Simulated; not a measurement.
## LaNbO4 (C2/c): a many-body input that goes wrong, and its mend

What is wrong with this input for LaNbO4 (C2/c)?

Program: an electronic-structure code. Level of theory: G0W0 on LDA, plane waves, PAW. Results are calculated unless marked as measured.

### 1. The structure

It takes space group C2/c (No. 15, monoclinic). The conventional cell has a = 7.342 Å, b = 11.519 Å, c = 5.201 Å, α = 90.00°, β = 130.91°, γ = 90.00°. Nearest to La lie 8 O at 2.45 to 2.55 Å. Nearest to Nb lie 4 O at 1.85 to 1.91 Å. Nearest to O lie 1 Nb at 1.85 Å and 2 La at 2.45 to 2.52 Å. Nearest to O lie 2 Nb at 1.91 to 2.50 Å and 2 La at 2.49 to 2.55 Å. Farther neighbours and most contacts between anions are not listed.

Geometry: measured cell, ions relaxed with LDA. The runs that relaxed it are not among those shown. Spin-orbit coupling is left out unless a step names it. The default PAW set here is soft_2. Its files were made with PBE.

### 2. First try

input.yaml reads:

```yaml
crystal:
  lattice:
    - [3.6708003299, -5.7595, 0.0]
    - [3.6708003299, 5.7595, 0.0]
    - [-3.4059400324, 0.0, 3.931042379]
  atoms:
    - { symbol: La, position: [0.6299844719, 0.3700155281, 0.25] }
    - { symbol: La, position: [0.3700155281, 0.6299844719, 0.75] }
    - { symbol: Nb, position: [0.1021045416, 0.8978954584, 0.25] }
    - { symbol: Nb, position: [0.8978954584, 0.1021045416, 0.75] }
    - { symbol: O, position: [0.0552478889, 0.6492337013, 0.3415243402] }
    - { symbol: O, position: [0.3507662987, 0.9447521111, 0.1584756598] }
    - { symbol: O, position: [0.9447521111, 0.3507662987, 0.6584756598] }
    - { symbol: O, position: [0.6492337013, 0.0552478889, 0.8415243402] }
    - { symbol: O, position: [0.7953590848, 0.7316029856, 0.8130016407] }
    - { symbol: O, position: [0.2683970144, 0.2046409152, 0.6869983593] }
    - { symbol: O, position: [0.2046409152, 0.2683970144, 0.1869983593] }
    - { symbol: O, position: [0.7316029856, 0.7953590848, 0.3130016407] }
kpoints:
  mp_grid: { grid: [2, 2, 4] }
hamiltonian:
  xc: lda
scf:
  occupations: { method: fixed }
gw:
  n_empty_bands: 270
  ecut_chi: 10
  qp_bands: [v4, c4]
  qp_kpoints: band_edges
  screening: { model: contour_deformation }
```

Started as:

```
> dft run input.yaml --threads 24 --pin off --max-ram 82944MiB --backend cuda --events-out ev --progress --plain --runs-dir out --devices 1 --max-vram 78GiB
```

Numbers of over 12 decimals in the logs are rounded to 6 here.

What it wrote:

```text
GPUs: using 1 of 1 available (devices: 1).
Engine: dft, aarch64-unknown-linux-gnu
Pseudopotentials: kind: paw
Pseudopotential: La, paw, valence charge 11, recommended cutoff 420 eV (normal), La.paw
Pseudopotential: Nb, paw, valence charge 13, recommended cutoff 420 eV (normal), Nb.paw
Pseudopotential: O, paw, valence charge 6, recommended cutoff 420 eV (normal), O.paw
Functional definition: SPW92
  exchange = slater_x
  correlation = pw_c
[...]
Crystal: 12 atoms, lattice volume = 166.220 Å³
Basis set: ecut = 420 eV, 3257 PW (Γ)
Bands: 60, of which v1, the nominal top of the filled ones, is band 48 counted from 1 (47 counted from 0)
Symmetry: 4 space group operations
Space group: C2/c (ITA 15), of the structure as read, at distance tolerance 5.5e-5 Å
k-points: 9 of 16
Non-local potential: La, projectors of the file, l = 0: 3, l = 1: 2, l = 2: 2, l = 3: 3
Non-local potential: Nb, projectors of the file, l = 0: 3, l = 1: 2, l = 2: 2, l = 3: 1
Non-local potential: O, projectors of the file, l = 0: 2, l = 1: 2, l = 2: 1
PAW form: soft (Blöchl's): semilocal exchange-correlation on the pseudo side does not see the compensation charge
PAW frozen core: La, regenerated for the run's functional, and the local potential with it (the file was generated under x = pbe(κ = 0.804, μ = 0.219515), c = pbe(β = 0.066725))
PAW frozen core: Nb, regenerated for the run's functional, and the local potential with it (the file was generated under x = pbe(κ = 0.804, μ = 0.219515), c = pbe(β = 0.066725))
PAW frozen core: O, regenerated for the run's functional, and the local potential with it (the file was generated under x = pbe(κ = 0.804, μ = 0.219515), c = pbe(β = 0.066725))
PAW one-centre angular grid: La, 590 points (default); XC on 64 Gauss nodes
PAW one-centre angular grid: Nb, 590 points (default); XC on 64 Gauss nodes
PAW one-centre angular grid: O, 110 points (default); XC on 64 Gauss nodes
Initial density: superposition of atomic densities (neutral atoms: chi_scale 0, normalization atom), corrected by the library's trained network
Initial wavefunctions: pseudopotential atomic-orbital guess
[...]
Functional: x = slater, c = lda
SCF iter   1: F=—  HF=-25497.944980 eV  |F-HF|=—  |Δ(HF+E_count)|=         —  Δρ=1.74e-2  dr2=4.70e-1  ethr=1.77e-3  ⟨swp⟩=4.2  Hψ=1798  notcnv=0  defer=87
preconditioner: auto → Resta (q_TF=auto, 2.490 Å⁻¹)  ε∞=5.9  [insulator: Δε(μ)=3.434 eV  Ē_g=11.341 eV  n_scr=36 (ndim 8)  ℏωp=25.1 eV  f_vac=0.028  ε∞_Penn≈5.9]
SCF iter   2: F=—  HF=-25497.851170 eV  |F-HF|=—  |Δ(HF+E_count)|=   9.38e-2  Δρ=6.59e-3  dr2=5.03e-2  ethr=4.90e-4  ⟨swp⟩=2.7  Hψ=982  notcnv=0  defer=87
SCF iter   3: F=—  HF=-25497.841375 eV  |F-HF|=—  |Δ(HF+E_count)|=   9.80e-3  Δρ=2.48e-3  dr2=6.46e-3  ethr=5.24e-5  ⟨swp⟩=2.2  Hψ=706  notcnv=0  defer=90
SCF iter   4: F=—  HF=-25497.839993 eV  |F-HF|=—  |Δ(HF+E_count)|=   1.38e-3  Δρ=7.40e-4  dr2=8.94e-4  ethr=6.73e-6  ⟨swp⟩=2.9  Hψ=725  notcnv=0  defer=90
SCF iter   5: F=—  HF=-25497.839858 eV  |F-HF|=—  |Δ(HF+E_count)|=   1.36e-4  Δρ=3.13e-4  dr2=1.63e-4  ethr=9.31e-7  ⟨swp⟩=2.0  Hψ=755  notcnv=0  defer=90
SCF iter   6: F=—  HF=-25497.839840 eV  |F-HF|=—  |Δ(HF+E_count)|=   1.76e-5  Δρ=8.09e-5  dr2=1.32e-5  ethr=1.69e-7  ⟨swp⟩=2.0  Hψ=664  notcnv=0  defer=84
SCF iter   7: F=—  HF=-25497.839843 eV  |F-HF|=—  |Δ(HF+E_count)|=   2.82e-6  Δρ=1.38e-5  dr2=4.67e-7  ethr=1.37e-8  ⟨swp⟩=2.8  Hψ=1012  notcnv=0  defer=80
SCF iter   8: F=-25497.839843 eV  HF=-25497.839843 eV  |F-HF|=7.17e-10  |Δ(HF+E_count)|=   1.89e-7  Δρ=2.94e-6  dr2=2.20e-8  ethr=1.04e-10  ⟨swp⟩=14.8  Hψ=2418  notcnv=0
SCF 1 converged in 8 iterations: F = -25497.839843 eV  dr2 = 2.20e-8
[...]
NSCF: frozen V_eff on 9 k-points
[...]
SCF converged after 8 iterations
[...]
2    45      7.8622   -25.2149     3.8207   -20.3689  0.8222     6.8238     6.8369  root
     2    46      7.8622   -25.2149     3.8207   -20.3689  0.8222     6.8238     6.8369  root
     2    47      8.0560   -25.3675     3.8454   -20.4676  0.8234     6.9877     7.0015  root
     2    48      8.0560   -25.3675     3.8454   -20.4676  0.8234     6.9877     7.0015  root
     2    49     12.4016   -13.0508    -4.2062   -19.8617  0.8300    15.1019    15.0063  root
     2    50     12.4016   -13.0508    -4.2062   -19.8617  0.8300    15.1019    15.0063  root
     2    51     13.0288   -14.9790    -4.6929   -23.0183  0.8234    16.5902    16.3752  root ?
     2    52     13.0288   -14.9790    -4.6929   -23.0183  0.8234    16.5902    16.3752  root ?
     3    45      8.0581   -25.3538     3.8067   -20.4940  0.8237     6.9914     7.0051  root
     3    46      8.1383   -25.2468     3.7543   -20.4619  0.8244     7.0950     7.1078  root
     3    47      8.3131   -25.4980     3.7838   -20.6886  0.8251     7.2749     7.2874  root
     3    48      8.3190   -25.7210     3.7496   -21.0051  0.8256     7.3418     7.3527  root
     3    49     12.7236   -14.2875    -4.3036   -21.4094  0.8263    15.6677    15.5419  root ?
     3    50     12.7808   -13.5557    -4.3891   -20.7440  0.8261    15.7070    15.5799  root ?
     3    51     12.9147   -14.1401    -4.4489   -21.3588  0.8231    15.8172    15.6846  root ?
     3    52     13.0174   -14.1593    -4.4649   -21.6524  0.8264    16.1979    16.0457  root ?
     4    45      7.8500   -25.1232     3.8025   -20.2851  0.8224     6.8009     6.8143  root
     4    46      8.0843   -25.3814     3.7727   -20.5981  0.8245     7.0613     7.0736  root
     4    47      8.1825   -25.4168     3.7877   -20.6282  0.8241     7.1695     7.1816  root
     4    48      8.3850   -25.5422     3.7945   -20.6971  0.8248     7.3213     7.3345  root
[...]
4    50     12.7608   -13.5987    -4.2789   -20.6354  0.8284    15.6342    15.5187  root ?
     4    51     12.8747   -14.4402    -4.4522   -21.7361  0.8229    15.8603    15.7183  root ?
     4    52     13.1918   -15.0333    -4.7749   -23.1967  0.8221    16.8102    16.5803  root ?
[...]
5    49     12.7375   -14.2612    -4.3503   -21.4078  0.8254    15.6608    15.5338  root ?
     5    50     12.7635   -14.1493    -4.3531   -21.2476  0.8249    15.6311    15.5087  root ?
     5    51     13.0577   -14.6347    -4.5738   -22.3225  0.8234    16.3471    16.1717  root ?
     5    52     13.3723   -15.0048    -4.6264   -22.7117  0.8206    16.6347    16.4528  root ?
[...]
6    50     12.7550   -13.7615    -4.3323   -20.7229  0.8247    15.4939    15.3841  root ?
     6    51     12.8626   -14.2990    -4.4679   -21.5904  0.8229    15.8255    15.6862  root ?
     6    52     13.2009   -15.6249    -5.3368   -25.2545  0.8208    17.8621    17.4937  root ?
[...]
7    50     12.7176   -13.7561    -4.2355   -20.7181  0.8283    15.5554    15.4441  root ?
     7    51     12.7798   -13.9645    -4.4024   -21.1308  0.8244    15.6703    15.5437  root ?
     7    52     13.1280   -13.7041    -4.4206   -20.9969  0.8266    16.1337    16.0001  root ?
[...]
8    46      8.1831   -25.4447     3.8296   -20.5719  0.8228     7.1265     7.1400  root
     8    47      8.2908   -25.5346     3.7200   -20.8312  0.8262     7.2961     7.3074  root
     8    48      8.2908   -25.5346     3.7200   -20.8312  0.8262     7.2961     7.3074  root
     8    49     12.5686   -13.3436    -4.1605   -19.9650  0.8283    15.1156    15.0295  root
     8    50     12.5686   -13.3436    -4.1605   -19.9650  0.8283    15.1156    15.0295  root
     8    51     13.1125   -15.2382    -4.7117   -23.2738  0.8218    16.6537    16.4364  root ?
     8    52     13.1125   -15.2382    -4.7117   -23.2738  0.8218    16.6537    16.4364  root ?
```

The job ended after 3.8 s (1 × NVIDIA GB200 (shared by 2 runs) with 24 threads of Arm Neoverse V2, shared host; peak memory 1.4 GiB).

Q: What is the fault?

The run ended normally, though the input holds a fault or crude settings.

The fault: screening cutoff of 10 eV. Nearly all local fields and short-range correlation are left out.

It printed a gap of 7.03 eV, which is an artefact of the settings.

### 3. A better input

Now the one-shot GW correction: screening in the RPA, then the self-energy of the levels asked for.

Changes to input.yaml since step 2:

```diff
@@ -19,3 +19,3 @@
 kpoints:
-  mp_grid: { grid: [2, 2, 4] }
+  mp_grid: { grid: [4, 4, 4] }
 hamiltonian:
@@ -25,4 +25,4 @@
 gw:
-  n_empty_bands: 270
-  ecut_chi: 10
+  n_empty_bands: 355
+  ecut_chi: 96
   qp_bands: [v4, c4]
```

What it wrote:

```text
GPUs: using 1 of 1 available (devices: 1).
[...]
Crystal: 12 atoms, lattice volume = 166.220 Å³
Basis set: ecut = 420 eV, 3257 PW (Γ)
Bands: 60, of which v1, the nominal top of the filled ones, is band 48 counted from 1 (47 counted from 0)
[... 1 set-up line as in the run before ...]
[...]
k-points: 24 of 64
[...]
SCF iter   1: F=—  HF=-25497.947280 eV  |F-HF|=—  |Δ(HF+E_count)|=         —  Δρ=1.75e-2  dr2=4.76e-1  ethr=1.77e-3  ⟨swp⟩=4.6  Hψ=4884  notcnv=0  defer=232
[...]
SCF iter   8: F=-25497.842474 eV  HF=-25497.842474 eV  |F-HF|=5.88e-9  |Δ(HF+E_count)|=   2.03e-7  Δρ=2.93e-6  dr2=2.04e-8  ethr=1.04e-10  ⟨swp⟩=14.6  Hψ=6424  notcnv=0
SCF 1 converged in 8 iterations: F = -25497.842474 eV  dr2 = 2.04e-8
[...]
NSCF: frozen V_eff on 24 k-points, pencils in batches of 32, up to order 240
[...]
SCF converged after 8 iterations
[...]
16    52     13.2061   -15.1839    -5.7939   -23.2827  0.7697    15.6038    15.5110  root
    17    45      7.9831   -25.3604     4.5477   -20.5522  0.7468     7.7216     7.7226  root
    17    46      8.2107   -25.5439     4.5038   -20.7967  0.7491     7.9665     7.9673  root
    17    47      8.2357   -25.3214     4.5915   -20.4603  0.7447     7.9650     7.9660  root
    17    48      8.3963   -25.6426     4.4848   -20.9222  0.7494     8.1600     8.1607  root
    17    49     12.5794   -13.3283    -4.9594   -19.9034  0.7826    14.2296    14.1951  root
    17    50     12.7953   -14.3667    -5.2190   -21.4741  0.7748    14.7370    14.6837  root
    17    51     12.8948   -14.5577    -5.6177   -22.3343  0.7753    15.1287    15.0537  root
[...]
21    52     13.2007   -15.6413    -6.6733   -25.2573  0.7709    16.3234    16.1435  root ?
[...]
23    49     12.5688   -13.3739    -4.9696   -19.9654  0.7821    14.2255    14.1907  root
    23    50     12.5688   -13.3739    -4.9696   -19.9654  0.7821    14.2255    14.1907  root
    23    51     13.1124   -15.2632    -5.7215   -23.2763  0.7702    15.4931    15.4039  root
    23    52     13.1124   -15.2632    -5.7215   -23.2763  0.7702    15.4931    15.4039  root
```

Wall time 24 s (1 × NVIDIA GB200 (shared by 2 runs) with 24 threads); peak memory 2.2 GiB; 80 s of CPU time.

This step gave:

```
bands summed                                 : 403
RPA ε∞ on this mesh (eigenvalues)            : 4.502, 4.616, 5.023
plane waves in the screening matrix          : 357
q-points in the mesh                         : 64
G0W0 gap on the mesh                         : 5.310 eV
k of the valence top                         : 0, 0, 0
k of the conduction bottom                   : -0.5, -0.5, 0
starting gap on the mesh                     : 3.660 eV
Z at the valence top                         : 0.7482
Z at the conduction bottom                   : 0.7980
least direct G0W0 gap on the computed points : 5.456 eV
```

The gap on the mesh goes from 3.66 eV to 5.31 eV, a correction of +1.65 eV. Between the two edge states, bare exchange in place of the xc potential would open the gap by 11.09 eV, and correlation takes back 9.44 eV.

### 4. Outcome

```json
{
 "first try": "converged after 3.8 s",
 "better run": "G0W0 gap on the mesh 5.31 eV (4×4×4 mesh, 355 empty bands, screening to 96 eV)"
}
```

The second run differs in: mesh, empty bands and screening cutoff (eV). Bands and cutoff are finite, so the gap is not at the basis limit. The miss can reach some tenths of an eV and take either sign; the mesh is an error of its own. Empty 4f levels lie among the conduction bands. Their place in the start is unsure; it enters the screening, and the edge itself where they lie low. The many-body steps are scalar-relativistic: spin-orbit coupling is not in them.

[Paths, hosts, dates, memory and timing lines, banners, echoed tables and standing remarks are left out of the program output.]

[Logs are printed without paths, hosts, clocks, repeated set-up lines and the standing remarks that a program may print on its own settings, such as how far it seeks lower states.]

[Runs of the session that timed out or met a known fault of the program may be left out.]

[Cells called generated may have been cut or substituted from an entry of the Crystallography Open Database or the Materials Project.]

[Hosts, paths, dates, database ids (printed as entryN), source tags and the programs' standing remarks are cut or masked in the printed files.]
